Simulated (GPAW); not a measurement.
# A GW chain in GPAW: SrAlSiH (P3m1), part 2 of 2

Aim: the G0W0 gap of SrAlSiH (P3m1) on LDA, step by step.

GPAW 26.7.0; LDA and many-body steps on it, plane waves. Known limits of the many-body steps: not at the basis limit; no spin-orbit coupling; coarse k mesh.

So far. Step 2 (Ground state): The gap is indirect, with the least direct gap 0.69 eV higher. Step 3 (Empty states on the mesh, 3×3×2 mesh, 268 bands): On this mesh the gap is 0.905 eV. The earlier step found 0.540 eV, so this mesh misses an edge.

## 4. Screening and self-energy, 3×3×2 mesh, 120 bands, screening to 78 eV

Now the one-shot GW correction: screening in the RPA, then the self-energy of the levels asked for.

This step: G0W0 on LDA, plane waves, PAW.

The input, run.py:

```python
import json
import numpy as np
from gpaw.mpi import world
from gpaw.response.g0w0 import G0W0

gw = G0W0('full.gpw',
    filename='gw',
    kpts=[0, 1, 2, 4],
    bands=(7, 11),
    ecut=78,
    nbands=120,
    integrate_gamma='WS',
    ppa=True)
gw.calculate()
res = {mode: {k: v for k, v in r.items() if k != 'sigma_eskwn'}
       for mode, r in gw.all_results.items()}

if world.rank == 0:
    with open('result.json', 'w') as f:
        json.dump(res, f, default=lambda x: x.tolist())
```

Started as:

```bash
mpirun -n 4 gpaw python run.py
```

Numbers of over 12 decimals in the logs are rounded to 6 here.

Log:

```text
Using integrator: PointIntegrator
FrequencyGridDescriptor(from 0.000+0.000j to 0.000+27.211j eV, 2 points)
Nonperiodic BCs:  [False False False]
Using integrator: PointIntegrator
FrequencyGridDescriptor(from 0.000+0.000j to 0.000+27.211j eV, 2 points)
Nonperiodic BCs:  [False False False]
  ___  _ _ _
 |   || | | |
 | | || | | |
 |__ ||_____|
 |___|

BZ k-points: Symmetries present (total): 6

  [... matrices ...]
18 k-points: 3 x 3 x 2 Monkhorst-Pack grid + [0.000000,0.000000,1/4]
6 k-points in the irreducible part of the Brillouin zone
       k-points in crystal coordinates                weights
   0:     0.00000000    0.00000000    0.00000000          1/18
   1:     0.00000000    0.00000000    0.50000000          1/18
   2:     0.33333333    0.00000000    0.00000000          6/18
   3:     0.33333333    0.00000000    0.50000000          6/18
   4:     0.33333333    0.33333333    0.00000000          2/18
   5:     0.33333333    0.33333333    0.50000000          2/18

Distributing spins, k-points and bands (1 x 4 x 4) over 4 processes
Number of blocks: 1

Quasi particle states:
k-points (IBZ indices): [0, 1, 2, 4]
Band range: (7, 11)
  [... matrices ...]
Computational parameters:
Plane wave cut-off: 78 eV
Number of bands: 120
Coulomb cutoff: None
Broadening: 0.1 eV

fxc modes: GW
Kernel: RPA
Using Godby-Needs plasmon-pole approximation:
  Fitting energy: i*E0, E0 = 1.000 Hartree
Summing all q:

Calculating screened Coulomb potential
No Coulomb truncation
FrequencyGridDescriptor(from 0.000+0.000j to 0.000+27.211j eV, 2 points)
Removing empty qpoint cache files...

Calculating chi0 body with:
    Ground state adapter containing:
    Number of spins: 1
    Number of kpoints: 18
    Number of irreducible kpoints: 6
    Number of completely occupied states: 9
    Number of partially occupied states: 9
    Occupied states memory: 2.373046875 M / cpu

    Linear response parametrization:
    q_c: [0.0, 0.0, 0.0]
    Number of frequency points: 2
    Planewave cutoff: 78.0
    Number of bands: 120
    Number of planewaves: 109
    Broadening (eta): 1e-06
    comm.size: 4
    kncomm.size: 4
    blockcomm.size: 1

    Memory estimate of potentially large arrays:
        chi0_wGG: 0.362579 M / cpu
Integrating chi0 body.

Symmetries of q_c:
    Direct symmetries (Uq -> q): 6
    Indirect symmetries (TUq -> q): 6
In total 12 allowed symmetries.

  [... matrices ...]
6 groups of equivalent kpoints. 66.666667% reduction.

Integral kind: response function
Integrating chi0 head and wings.

Symmetries of q_c:
    Direct symmetries (Uq -> q): 6
    Indirect symmetries (TUq -> q): 6
In total 12 allowed symmetries.

  [... matrices ...]
6 groups of equivalent kpoints. 66.666667% reduction.

Integral kind: response function wings

Calculating chi0 body with:
    Ground state adapter containing:
    Number of spins: 1
    Number of kpoints: 18
    Number of irreducible kpoints: 6
    Number of completely occupied states: 9
    Number of partially occupied states: 9
    Occupied states memory: 2.373046875 M / cpu

[... the further q-points ...]

Results:
f:      Occupation numbers
eps:     KS-eigenvalues [eV]
vxc:     KS vxc [eV]
exx:     Exact exchange [eV]
sigma:   Self-energies [eV]
dsigma:  Self-energy derivatives
Z:       Renormalization factors
qp:      QP-energies [eV]

k-point 0 (0): (0.000, 0.000, 0.000)                GW
band       f     eps     vxc     exx   sigma  dsigma       Z      qp
                                                                   GW
   7   1.000   4.435 -11.981 -13.369   1.095  -0.304   0.767   4.211
   8   1.000   4.435 -11.981 -13.369   1.095  -0.304   0.767   4.211
   9   0.000   6.546 -11.326  -6.942  -3.948  -0.288   0.776   6.885
  10   0.000   8.007 -10.823  -6.122  -4.236  -0.295   0.772   8.366

k-point 1 (1): (0.000, 0.000, 0.500)                GW
band       f     eps     vxc     exx   sigma  dsigma       Z      qp
                                                                   GW
   7   1.000   4.814 -12.299 -13.702   1.067  -0.305   0.766   4.557
   8   1.000   5.094 -11.377 -12.549   0.806  -0.297   0.771   4.812
   9   0.000   6.829 -11.041  -6.454  -3.943  -0.279   0.782   7.332
  10   0.000   6.829 -11.041  -6.454  -3.943  -0.279   0.782   7.332

k-point 2 (2): (0.333, 0.000, 0.000)                GW
band       f     eps     vxc     exx   sigma  dsigma       Z      qp
                                                                   GW
   7   1.000   3.768 -11.943 -13.760   1.424  -0.315   0.761   3.469
   8   1.000   4.162 -10.851 -11.929   0.844  -0.301   0.769   3.981
   9   0.000   5.999 -10.504  -6.412  -3.699  -0.280   0.781   6.306
  10   0.000   7.293 -10.719  -6.335  -3.978  -0.277   0.783   7.611

k-point 3 (4): (0.333, 0.333, 0.000)                GW
band       f     eps     vxc     exx   sigma  dsigma       Z      qp
                                                                   GW
   7   1.000   2.456 -11.771 -14.339   2.025  -0.319   0.758   2.044
   8   1.000   4.367 -11.046 -12.015   0.764  -0.303   0.767   4.210
   9   0.000   6.094 -10.410  -6.477  -3.549  -0.273   0.786   6.395
  10   0.000   7.721 -10.325  -5.583  -4.211  -0.272   0.786   8.139
```

Elapsed: 14 s, on 4 MPI ranks of Arm Neoverse V2, shared host; peak memory 1.4 GiB; 54 s of CPU time.

Numbers from this step:

```
G0W0 gap on the mesh                         : 1.494 eV
least direct G0W0 gap on the computed points : 2.185 eV
Z at the valence top                         : 0.7710
Z at the conduction bottom                   : 0.7811
starting gap on the mesh                     : 0.9054 eV
k of the valence top                         : 0, 0, 0.5
k of the conduction bottom                   : 0.3333, 0, 0
```

The gap on the mesh goes from 0.91 eV to 1.49 eV, a correction of +0.59 eV. The start differs from the 0.54 eV found before because the two sample other k points.

Limits: finite bands, cutoff and mesh; no spin-orbit coupling; coarse k mesh. v1 is the top filled band, c1 the lowest empty one. The levels before and after the correction (eV, zero at the valence-band top of each column):

|  | conduction bottom | valence top |
| --- | --- | --- |
| Kohn-Sham | 0.91 | 0.00 |
| G0W0 | 1.49 | 0.00 |

|  | level | energy (eV) |
| --- | --- | --- |
| Kohn-Sham | (0 0 0.5) v2 | -0.280 |
| Kohn-Sham | (0 0 0.5) v1 | 0.000 |
| Kohn-Sham | (0 0 0.5) c1-c2 | 1.735 |
| Kohn-Sham | (0.333 0 0) v2 | -1.326 |
| Kohn-Sham | (0.333 0 0) v1 | -0.932 |
| Kohn-Sham | (0.333 0 0) c1 | 0.905 |
| Kohn-Sham | (0.333 0 0) c2 | 2.199 |
| G0W0 | (0 0 0.5) v2 | -0.255 |
| G0W0 | (0 0 0.5) v1 | 0.000 |
| G0W0 | (0 0 0.5) c1-c2 | 2.520 |
| G0W0 | (0.333 0 0) v2 | -1.343 |
| G0W0 | (0.333 0 0) v1 | -0.830 |
| G0W0 | (0.333 0 0) c1 | 1.494 |
| G0W0 | (0.333 0 0) c2 | 2.799 |

## 5. Where the time went

Times are wall times on 4 MPI ranks of Arm Neoverse V2, shared host, good to a factor of about two.

| step | time | share | memory (GiB) |
| --- | --- | --- | --- |
| ground state | 7.8 s | 15 % | 0.71 |
| empty states on the mesh | 30 s | 58 % | 2.4 |
| screening and self-energy | 14 s | 26 % | 1.4 |

## 6. Summary of results

```json
{
  "LDA gap": "0.54 eV, indirect",
  "G0W0 gap on the mesh": "1.49 eV",
  "G0W0 gap over the zone (rigid shift)": "1.13 eV",
  "GW settings": "3×3×2 mesh, 120 bands, screening to 78 eV, Godby-Needs plasmon pole",
  "known limits": "not at the basis limit; no spin-orbit coupling; coarse k mesh"
}
```

G0W0 moves the gap on the mesh from 0.91 eV to 1.49 eV (+0.59 eV), with Z of 0.77 and 0.78 at the edges. The mesh misses the band edges by 0.37 eV in all; a rigid shift gives 1.13 eV for the zone. The dearest step here is «empty states on the mesh». Bands and cutoff are finite, so the gap is not at the basis limit. The miss can reach some tenths of an eV and take either sign; the mesh is an error of its own. These stock PAW sets were not made for GW. A denser mesh or path gives a starting gap of 0.54 eV: the GW mesh misses a band edge, so its gaps are not the fundamental one. The 3×3×2 mesh is coarse for this cell, which bears on the long-range parts of exchange and screening. The many-body steps are scalar-relativistic: spin-orbit coupling is not in them.

[Paths, hosts, dates, memory and timing lines, banners, echoed tables and standing remarks are left out of the program output.]

[Logs are printed without paths, hosts, clocks, repeated set-up lines and the standing remarks that a program may print on its own settings, such as how far it seeks lower states.]

[Runs of the session that timed out or met a known fault of the program may be left out.]

[Hosts, paths, dates, database ids (printed as entryN), source tags and the programs' standing remarks are cut or masked in the printed files.]
